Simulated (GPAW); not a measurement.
# Ti K-edge XANES of LiTiFeO4 (P1), part 2 of 3

What does one-electron theory with a core hole give for the Ti K edge of LiTiFeO4 (P1)?

GPAW 26.7.0; X-ray absorption from dipole matrix elements to empty bands, plane-wave PAW LDA+U.

So far. Step 2 (Ground state of the crystal): The mesh shows a gap of 1.17 eV, so the hole is first treated in a charged cell, without the excited electron. Step 3 (Spectrum without a core hole, Ti atom 2): Main maxima below 30 eV (height): 1.6 eV (0.28), 4.6 eV (0.57), 7.9 eV (0.35), 17.2 eV (2.78) and 26.0 eV (1.43). A K edge sees empty p states.

**4. Reference energy of the supercell**

Level of this step: plane-wave PAW DFT, LDA+U, self-consistent field (GPAW).

The photon energy needs a difference of total energies, so the cell and mesh of the coming hole run are first run without a hole.

Input file scf.py:

```python
import numpy as np
from ase import Atoms
from ase.parallel import parprint, paropen
from gpaw import GPAW, PW, FermiDirac, Mixer, MixerDif, setup_paths
from gpaw.test import gen
setup_paths.insert(0, '.')
gen('Ti', name='nch1s', xcname='LDA', corehole=(1, 0, 0), write_xml=True)
from gpaw.mpi import world
world.barrier()

atoms = Atoms('Fe2Ti2O8Li2',
    cell=[[1.97124332, -1.99948025, -4.66820179],
     [-1.98323856, 1.99111148, -4.66820179],
     [3.95139635, 3.99059173, 0]],
    scaled_positions=[[0.469638, 0.510787, 0.479046],
     [0.969638, 0.010787, 0.979046],
     [0.986606, 0.480161, 0.245746],
     [0.486606, 0.980161, 0.745746],
     [0.743363, 0.786632, 0.978744],
     [0.243363, 0.286632, 0.478744],
     [0.1747775, 0.7171945, 0.2287565],
     [0.6747775, 0.2171945, 0.7287565],
     [0.6913745, 0.7281445, 0.4837165],
     [0.1913745, 0.2281445, 0.9837165],
     [0.751505, 0.291674, 0.230315],
     [0.251505, 0.791674, 0.730315],
     [0.938688, 0.979455, 0.478676],
     [0.438688, 0.479455, 0.978676]],
    magmoms=[4.0, 4.0, 0.0, 0.0, 0.0, 0.0, 0.0, 0.0, 0.0, 0.0, 0.0, 0.0, 0.0, 0.0],
    pbc=True)
atoms.calc = calc = GPAW(legacy_gpaw=True, mode=PW(500, force_complex_dtype=True), xc='LDA', setups={'Fe': ':d,4.3', 2: 'nch1s'},
    kpts={'size': (3, 3, 2), 'gamma': True}, occupations=FermiDirac(0.02),
    charge=0, mixer=MixerDif(0.05, 8, 50), maxiter=150,
    convergence={'density': 0.0001, 'eigenstates': 1e-6}, txt='scf.txt')
energy = atoms.get_potential_energy() + calc.get_reference_energy()
ef = calc.get_fermi_level()
out = dict(energy=energy, fermi=ef, forces=atoms.get_forces().tolist(), magmoms=atoms.get_magnetic_moments().tolist())
parprint(f'all-electron energy {energy:.4f} eV, Fermi level {ef:.4f} eV')
ev = np.array([[calc.get_eigenvalues(k, s) for k in range(len(calc.get_ibz_k_points()))] for s in range(calc.get_number_of_spins())])
out['homo'], out['lumo'], out['counts'] = ev[ev < ef].max(), ev[ev > ef].min(), sorted(set((ev < ef).sum((0, 2)).tolist()))
out['filled'] = (ev[:, 0] < ef).sum(1).tolist()
import json
with paropen('out.json', 'w') as f:
    json.dump(out, f)
```

The run is started by

```console
OMP_NUM_THREADS=1 mpirun -n 2 gpaw python scf.py
```

Numbers of over 12 decimals in the logs are rounded to 6 here.

Log:

```text
Input parameters:
  convergence: {density: 0.0001,
                eigenstates: 1e-06}
  kpts: {gamma: True,
         size: (3, 3, 2)}
  maxiter: 150
  mixer: {backend: pulay,
          beta: 0.05,
          method: difference,
          nmaxold: 8,
          weight: 50}
  mode: {ecut: 500.0,
         force_complex_dtype: True,
         name: pw}
  occupations: {fixmagmom: False,
                name: fermi-dirac,
[...]
4s(2) :    -0.168799     0.990650
3p(6) :    -1.425558     0.436626
4p(0) :    -0.056429     0.981035
3d(2) :    -0.164024     0.588737
*d    :     0.835976
--------------------------------

Diagonalizing with gridspacing h=0.050

state   all-electron     PAW
-------------------------------
3s:      -2.287902    -2.288205
3p:      -1.425558    -1.426242
3d:      -0.164024    -0.164519
*f:                    0.065395
-------------------------------
all-electron energy -132197.7453 eV, Fermi level 4.9448 eV
[key lines of the parts left out:]
Converged after 27 iterations.
Dipole moment: (11.629125, 8.153158, -7.622611) |e|*Ang
Free energy:   -111.486298
Fermi level: 4.94481
```

It took 99 s on 2 MPI ranks of Arm Neoverse V2, shared host; peak memory 0.4 GiB; 3.3 min of CPU time.

Reference energy: -132197.745 eV with the cores included.

**5. Spectrum with FCH, Ti atom 2**

The holes are 5.4 Å apart. In GPAW the data set carries the hole's charge, so charge=0 means a charged cell and charge=-1 a neutral one. The excited electron is left out and a uniform background balances the charge. After the field has converged, empty bands are computed with the density fixed and the dipole matrix elements are summed.

Input file xas.py:

```python
import numpy as np
from ase import Atoms
from ase.parallel import parprint, paropen
from gpaw import GPAW, PW, FermiDirac, Mixer, MixerDif, setup_paths
from gpaw.test import gen
setup_paths.insert(0, '.')
gen('Ti', name='fch1s', xcname='LDA', corehole=(1, 0, 1), write_xml=True)
from gpaw.mpi import world
world.barrier()

atoms = Atoms('Fe2Ti2O8Li2',
    cell=[[1.97124332, -1.99948025, -4.66820179],
     [-1.98323856, 1.99111148, -4.66820179],
     [3.95139635, 3.99059173, 0]],
    scaled_positions=[[0.469638, 0.510787, 0.479046],
     [0.969638, 0.010787, 0.979046],
     [0.986606, 0.480161, 0.245746],
     [0.486606, 0.980161, 0.745746],
     [0.743363, 0.786632, 0.978744],
     [0.243363, 0.286632, 0.478744],
     [0.1747775, 0.7171945, 0.2287565],
     [0.6747775, 0.2171945, 0.7287565],
     [0.6913745, 0.7281445, 0.4837165],
     [0.1913745, 0.2281445, 0.9837165],
     [0.751505, 0.291674, 0.230315],
     [0.251505, 0.791674, 0.730315],
     [0.938688, 0.979455, 0.478676],
     [0.438688, 0.479455, 0.978676]],
    magmoms=[4.0, 4.0, 0.0, 0.0, 0.0, 0.0, 0.0, 0.0, 0.0, 0.0, 0.0, 0.0, 0.0, 0.0],
    pbc=True)
atoms.calc = calc = GPAW(legacy_gpaw=True, mode=PW(500, force_complex_dtype=True), xc='LDA', setups={'Fe': ':d,4.3', 2: 'fch1s'},
    kpts={'size': (3, 3, 2), 'gamma': True}, occupations=FermiDirac(0.02),
    charge=0, mixer=MixerDif(0.05, 8, 50), maxiter=150,
    convergence={'density': 0.0001, 'eigenstates': 1e-6}, txt='scf.txt')
energy = atoms.get_potential_energy() + calc.get_reference_energy()
ef = calc.get_fermi_level()
out = dict(energy=energy, fermi=ef, forces=atoms.get_forces().tolist(), magmoms=atoms.get_magnetic_moments().tolist())
parprint(f'all-electron energy {energy:.4f} eV, Fermi level {ef:.4f} eV')
ev = np.array([[calc.get_eigenvalues(k, s) for k in range(len(calc.get_ibz_k_points()))] for s in range(calc.get_number_of_spins())])
out['homo'], out['lumo'], out['counts'] = ev[ev < ef].max(), ev[ev > ef].min(), sorted(set((ev < ef).sum((0, 2)).tolist()))
out['filled'] = (ev[:, 0] < ef).sum(1).tolist()

from ase.units import Ha
from gpaw.xas import dipole_matrix_elements
nb = int(calc.get_number_of_electrons() / 2) + 111
top, nb = nb, nb + 8 + nb // 12
nscf = calc.fixed_density(kpts={'size': (3, 3, 3), 'gamma': True}, nbands=nb,
    convergence={'bands': top, 'eigenstates': 1e-5}, maxiter=60, txt='nscf.txt')
cell = atoms.cell.array
ops = [cell.T @ U.T @ np.linalg.inv(cell.T) for U in nscf.wfs.kd.symmetry.op_scc]
filled = [50, 40]  # bands filled in the ground state, by spin
E = np.arange(-6, 34, 0.1)
fwhm = np.interp(E, [4, 25], [0.94, 3.5])
Y, X, zero, highest = 0, 0, 1e9, 1e9
for spin in range(nscf.get_number_of_spins()):
    wfs = nscf.wfs
    A = dipole_matrix_elements(wfs.setups[2])
    eps = np.zeros((wfs.kd.nibzkpts, nb))
    d = np.zeros((3, A.shape[1], wfs.kd.nibzkpts, nb), complex)
    for kpt in wfs.kpt_u:
        if kpt.s == spin and 2 in kpt.P_ani:
            eps[kpt.k] = kpt.eps_n * Ha
            d[:, :, kpt.k] = (kpt.weight * wfs.nspins / 2) ** 0.5 * np.inner(A, kpt.P_ani[2])
    world.sum(eps)
    world.sum(d)
    T = np.einsum('amkn,bmkn->abkn', d, d.conj()).real
    T = sum(np.einsum('ai,ijkn,bj->abkn', R, T, R) for R in ops) / len(ops)
    empty = np.ones_like(eps, bool) & (np.arange(nb) >= filled[spin])
    zero, highest = min(zero, eps[empty].min()), min(highest, eps[:, top - 1].min())
    lines = [(eps, T, empty)] if spin == 0 else lines + [(eps, T, empty)]
for eps, T, empty in lines:
    f = np.einsum('aakn->akn', T).reshape(3, -1)
    x = eps.ravel() - zero
    w = np.interp(x, E, fwhm) / 2.35482
    g = np.exp(-0.5 * ((E[:, None] - x) / w) ** 2) / (w * (2 * np.pi) ** 0.5)
    Y = Y + (f * empty.ravel()) @ g.T
    X = X + (f * ~empty.ravel()) @ g.T
out.update(E=E.round(2).tolist(), xas=Y.tolist(), xes=X.tolist(), zero=zero, valid=highest - zero, nk=len(eps), nb=nb)
for i in range(0, len(E), 10):
    parprint(f'{E[i]:7.2f}', *(f'{v:10.3e}' for v in Y[:, i]))
import json
with paropen('out.json', 'w') as f:
    json.dump(out, f)
```

The run is started by

```console
OMP_NUM_THREADS=1 mpirun -n 2 gpaw python xas.py
```

Log:

```text
Input parameters:
  convergence: {density: 0.0001,
                eigenstates: 1e-06}
  kpts: {gamma: True,
         size: (3, 3, 2)}
  maxiter: 150
  mixer: {backend: pulay,
          beta: 0.05,
          method: difference,
          nmaxold: 8,
          weight: 50}
  mode: {ecut: 500.0,
         force_complex_dtype: True,
         name: pw}
  occupations: {fixmagmom: False,
                name: fermi-dirac,
                width: 0.02}
  setups: {2: fch1s,
           Fe: :d,4.3}

Initialize ...

[... PAW data sets ...]

Reference energy: -127103.919656  # eV

Spin-polarized calculation.
Initial magnetic moment: 8.000000

[... convergence settings ...]
Symmetries present (total): 1
  [... symmetry matrices ...]

18 k-points: 3 x 3 x 2 Monkhorst-Pack grid + [0.000000,0.000000,1/4]
10 k-points in the irreducible part of the Brillouin zone
       k-points in crystal coordinates                weights
   0:     0.00000000    0.00000000    0.00000000          1/18
   1:     0.00000000    0.00000000    0.50000000          1/18
   2:     0.00000000    0.33333333    0.00000000          2/18
   3:     0.00000000    0.33333333    0.50000000          2/18
   4:     0.33333333   -0.33333333    0.00000000          2/18
   5:     0.33333333   -0.33333333    0.50000000          2/18
   6:     0.33333333    0.00000000    0.00000000          2/18
   7:     0.33333333    0.00000000    0.50000000          2/18
   8:     0.33333333    0.33333333    0.00000000          2/18
   9:     0.33333333    0.33333333    0.50000000          2/18

Wave functions: Plane wave expansion
  Cutoff energy: 500.000 eV
  Number of coefficients (min, max): 3716, 3751
  Pulay-stress correction: 0.000000 eV/Ang^3 (de/decut=0.000000)
  Using FFTW library
  Wavefunction extrapolation:
    Improved wavefunction reuse through dual PAW basis

Occupation numbers: Fermi-Dirac:
  width: 0.0200  # eV

Eigensolver
   Davidson(niter=2)

Densities:
  Coarse grid: 30*30*30 grid
  Fine grid: 60*60*60 grid
  Total Charge: 1.000000

Density mixing:
  Method: difference
  Backend: pulay
  Linear mixing parameter: 0.05
  old densities: 8
  Width of damping distribution: 1.1
  Damping of long wavelength oscillations: 50

[... Hamiltonian set-up ...]
Number of atoms: 14
Number of atomic orbitals: 84
Number of bands in calculation: 63
Number of valence electrons: 90
Bands to converge: occupied

... initialized

Initializing position-dependent things.

Density initialized from atomic densities
Creating initial wave functions:
  63 bands from LCAO basis set

                   O

             O
                   Li
        O    Fe   O    Fe

            O  Ti  O
             O

            Ti
             Li

Atomic positions and initial magnetic moments

Positions:
   0 Fe     1.805659    1.989679   -4.576822    ( 0.0000,  0.0000,  4.0000)
   1 Fe     5.758598    1.989679   -4.576822    ( 0.0000,  0.0000,  4.0000)
   2 Ti     1.963607   -0.035973   -6.847164    ( 0.0000,  0.0000,  0.0000)
   3 Ti     1.962064    3.954619   -6.847164    ( 0.0000,  0.0000,  0.0000)
   4 O      3.772676    3.985700   -7.142325    ( 0.0000,  0.0000,  0.0000)
   5 O      1.802975    1.994589   -2.474124    ( 0.0000,  0.0000,  0.0000)
   6 O     -0.173931    1.991424   -4.163905    ( 0.0000,  0.0000,  0.0000)
[...]
11 O      1.811463    3.987821   -4.869770    ( 0.0000,  0.0000,  0.0000)
  12 Li     1.799328    1.983516   -8.954279    ( 0.0000,  0.0000,  0.0000)
  13 Li     3.781024    3.982997   -4.286077    ( 0.0000,  0.0000,  0.0000)

Unit cell:
           periodic     x           y           z      points  spacing
  1. axis:    yes    1.971243   -1.999480   -4.668202    30     0.1604
  2. axis:    yes   -1.983239    1.991111   -4.668202    30     0.1605
  3. axis:    yes    3.951396    3.990592    0.000000    30     0.1872

  Lengths:   5.447553   5.448841   5.615902
[...]
Local magnetic moments:
   0 Fe ( 0.000000,  0.000000,  4.217968)
   1 Fe ( 0.000000,  0.000000,  4.219820)
   2 Ti ( 0.000000,  0.000000,  0.085252)
   3 Ti ( 0.000000,  0.000000,  0.022346)
   4 O  ( 0.000000,  0.000000,  0.073584)
   5 O  ( 0.000000,  0.000000,  0.049272)
   6 O  ( 0.000000,  0.000000,  0.119452)
   7 O  ( 0.000000,  0.000000,  0.129387)
   8 O  ( 0.000000,  0.000000,  0.086361)
   9 O  ( 0.000000,  0.000000,  0.074083)
  10 O  ( 0.000000,  0.000000,  0.123694)
  11 O  ( 0.000000,  0.000000,  0.135849)
  12 Li ( 0.000000,  0.000000,  0.000888)
  13 Li ( 0.000000,  0.000000,  0.000815)

Energy contributions relative to reference atoms: (reference = -127103.919656)

Kinetic:        +40.722965
Potential:      -66.393366
External:        +0.000000
XC:            -124.619845
Entropy (-ST):   -0.000001
Local:           +0.285270
SIC:             +0.000000
--------------------------
Free energy:   -150.004978
Extrapolated:  -150.004978

Spin contamination: 1.399664 electrons
Showing only first 2 kpts
                      Up                     Down
 Kpt  Band  Eigenvalues  Occupancy  Eigenvalues  Occupancy
  0    43      2.70411    1.00000      5.61458    0.00000
  0    44      2.78947    1.00000      6.21718    0.00000
  0    45      2.89474    1.00000      6.26178    0.00000
  0    46      2.95042    1.00000      6.36122    0.00000

  1    43      2.47735    1.00000      5.91676    0.00000
  1    44      2.97086    1.00000      6.08810    0.00000
  1    45      3.03939    1.00000      6.12593    0.00000
  1    46      3.12219    1.00000      6.16823    0.00000

Fermi level: 4.38522

Gap: 0.435 eV
Transition (v -> c):
  (s=0, k=8, n=49, [0.33, 0.33, 0.00]) -> (s=0, k=0, n=50, [0.00, 0.00, 0.00])
Direct/indirect transitions are different
Direct gap: 0.453 eV
Transition at: (s=0, k=0, n=49, [0.00, 0.00, 0.00])

Forces in eV/Ang:
  0 Fe    0.34018    0.33027   -0.37342
  1 Fe   -0.32991   -0.31775    0.29229
  2 Ti    1.20191   -0.38316   -0.07185
  3 Ti    0.85543   -0.21858   -0.03110
  4 O     0.33295    0.05557   -0.13294
  5 O    -2.46924   -0.03322    0.27437
  6 O     0.13544    0.01076    1.40294
[...]
11 O    -0.02782   -0.02956   -0.49569
 12 Li    0.11053    0.08292    0.02494
 13 Li   -0.09004   -0.07290   -0.04237
Scalar-relativistic atomic LDA calculation for Ti (Titanium, Z=22)
Core hole in 1s state (1s occupation: 1.0)
600 radial gridpoints.
|------------------------------------------------|
|------------------------------------------------|
[... the atom generator's iteration count ...]

Energy contributions:
-------------------------
Kinetic:     +672.671614
XC:           -34.028348
Potential:  -1307.172598
-------------------------
Total:       -668.529332

state      eigenvalue         ekin         rmax
-----------------------------------------------
1s^1.0 :  -187.828620   240.500426        0.045
2s^2.0 :   -22.002726    43.832967        0.262
2p^6.0 :   -18.989232    43.629197        0.209
3s^2.0 :    -2.983269     9.467322        0.829
3p^6.0 :    -2.108060     8.391345        0.840
3d^2.0 :    -0.666650     5.344221        0.850
4s^2.0 :    -0.460559     1.379460        2.509
4p^0.0 :    -0.300118     0.992184        2.957
-----------------------------------------------
(units: Bohr and Hartree)

Generating PAW setup
Kinetic energy of the core from tauc = 593.006444694578
Cutoffs:
rc(s)=2.400
rc(p)=2.000
rc(d)=2.000
rc(vbar)=1.800
rc(comp)=2.300
rc(nct)=2.400

Kinetic energy of the core states: 589.941539
Charge: 1.0
Core electrons: 9.0
Valence electrons: 12.0
Pseudo-core charge: 0.000000
Shape function alpha=1.890
Pseudo-electron charge 5.350237
state    eigenvalue         norm
--------------------------------
3s(2) :    -2.983269     0.223229
4s(2) :    -0.460559     1.020774
3p(6) :    -2.108060     0.336604
4p(0) :    -0.300118     0.967107
3d(2) :    -0.666650     0.421304
*d    :     0.333350
--------------------------------

Diagonalizing with gridspacing h=0.050

state   all-electron     PAW
-------------------------------
3s:      -2.983269    -2.983558
3p:      -2.108060    -2.108705
3d:      -0.666650    -0.667242
*f:                   -0.026873
-------------------------------
all-electron energy -127253.9246 eV, Fermi level 4.3852 eV
  -6.00  2.066e-59  2.201e-59  1.147e-59
  -5.00  2.494e-44  4.359e-44  1.678e-44
  -4.00  6.244e-32  1.738e-31  5.113e-32
  -3.00  3.409e-22  1.367e-21  3.287e-22
  -2.00  4.646e-15  2.103e-14  4.692e-15
  -1.00  2.266e-10  6.491e-10  1.798e-10
  -0.00  4.752e-08  4.681e-08  2.519e-08
[...]
31.00  1.079e-06  1.164e-06  1.284e-06
  32.00  1.095e-06  1.284e-06  1.541e-06
  33.00  1.095e-06  1.274e-06  1.604e-06
[key lines of the parts left out:]
Converged after 22 iterations.
Dipole moment: (11.581261, 8.161040, -7.402690) |e|*Ang
```

It took 4.8 min on 2 MPI ranks; peak memory 0.65 GiB; 9.7 min of CPU time.

The Ti K spectrum, Ti atom 2, full core hole (charged cell) (energy from the lowest empty level; intensity scaled to a mean of 1 over the first 20 eV; polarised curves are means over the symmetry-equivalent atoms):

```
E (eV)  isotropic  ε ∥ x  ε ∥ y  ε ∥ z
  -2.0       0.00   0.00   0.00   0.00
  -1.5       0.00   0.00   0.00   0.00
  -1.0       0.00   0.00   0.00   0.00
  -0.5       0.01   0.01   0.02   0.01
   0.0       0.05   0.06   0.06   0.03
   0.5       0.07   0.11   0.07   0.05
   1.0       0.05   0.08   0.04   0.03
   1.5       0.12   0.22   0.06   0.07
   2.0       0.28   0.57   0.11   0.15
   2.5       0.35   0.72   0.17   0.15
   3.0       0.29   0.59   0.20   0.08
   3.5       0.17   0.35   0.12   0.03
   4.0       0.06   0.10   0.06   0.01
   4.5       0.14   0.17   0.23   0.03
   5.0       0.32   0.41   0.43   0.10
   5.5       0.26   0.36   0.28   0.12
   6.0       0.10   0.13   0.08   0.10
   6.5       0.07   0.06   0.05   0.11
   7.0       0.11   0.09   0.09   0.16
   7.5       0.19   0.15   0.18   0.26
   8.0       0.29   0.21   0.27   0.39
   8.5       0.37   0.26   0.34   0.51
   9.0       0.40   0.28   0.38   0.54
   9.5       0.38   0.28   0.38   0.48
  10.0       0.36   0.30   0.39   0.39
  10.5       0.36   0.33   0.42   0.33
  11.0       0.38   0.36   0.45   0.33
  11.5       0.43   0.44   0.48   0.38
  12.0       0.55   0.60   0.58   0.48
  12.5       0.76   0.89   0.78   0.63
  13.0       1.07   1.32   1.10   0.79
  13.5       1.41   1.83   1.46   0.95
  14.0       1.72   2.29   1.75   1.13
  14.5       1.95   2.57   1.94   1.34
  15.0       2.12   2.66   2.08   1.63
  15.5       2.31   2.62   2.30   2.01
  16.0       2.54   2.53   2.63   2.46
  16.5       2.79   2.42   3.00   2.94
  17.0       2.97   2.31   3.29   3.32
  17.5       3.02   2.19   3.38   3.50
  18.0       2.91   2.05   3.24   3.44
  18.5       2.68   1.90   2.94   3.21
  19.0       2.42   1.76   2.58   2.91
  19.5       2.18   1.65   2.24   2.65
  20.0       1.99   1.57   1.95   2.44
  20.5       1.84   1.51   1.74   2.26
  21.0       1.71   1.46   1.59   2.06
  21.5       1.58   1.42   1.51   1.83
  22.0       1.47   1.37   1.45   1.59
  22.5       1.37   1.33   1.41   1.37
  23.0       1.28   1.29   1.37   1.20
  23.5       1.22   1.25   1.33   1.10
  24.0       1.19   1.22   1.30   1.06
  24.5       1.19   1.21   1.29   1.07
  25.0       1.21   1.21   1.30   1.11
  25.5       1.24   1.24   1.32   1.17
  26.0       1.28   1.27   1.35   1.21
  26.5       1.29   1.30   1.36   1.23
  27.0       1.29   1.31   1.35   1.22
  27.5       1.28   1.32   1.32   1.19
  28.0       1.26   1.32   1.29   1.16
  28.5       1.24   1.33   1.26   1.14
  29.0       1.25   1.34   1.25   1.15
  29.5       1.28   1.35   1.28   1.21
  30.0       1.35   1.38   1.34   1.33
  30.5       1.44   1.40   1.43   1.50
  31.0       1.55   1.42   1.53   1.69
  31.5       1.65   1.43   1.63   1.88
  32.0       1.72   1.44   1.69   2.03
```

Main maxima below 30 eV (height): 2.5 eV (0.35), 5.1 eV (0.33) and 17.4 eV (3.02). 

The hole costs E(hole) − E(ground) = 4943.82 eV, and the lowest empty level of the hole cell on the spectrum's mesh lies at 4.60 eV, which puts the zero at 4948.42 eV.

(Continued in part 3 of 3.)

[Banner, clock and machine lines of the logs are left out without a mark of their own.]

[Logs are printed without paths, hosts, clocks, repeated set-up lines and the standing remarks that a program may print on its own settings, such as how far it seeks lower states.]

[Hosts, paths, dates, database ids (printed as entryN), source tags and the programs' standing remarks are cut or masked in the printed files.]

[Lists of maxima count a maximum above −3 eV only where it reaches 4 % of the highest in the window and stands out from its surroundings by 2 % of it (1.5 % where it reaches 55 %); shoulders and weaker maxima are passed over, and of the rest the first, up to two pre-edge ones and the few strongest are named.]
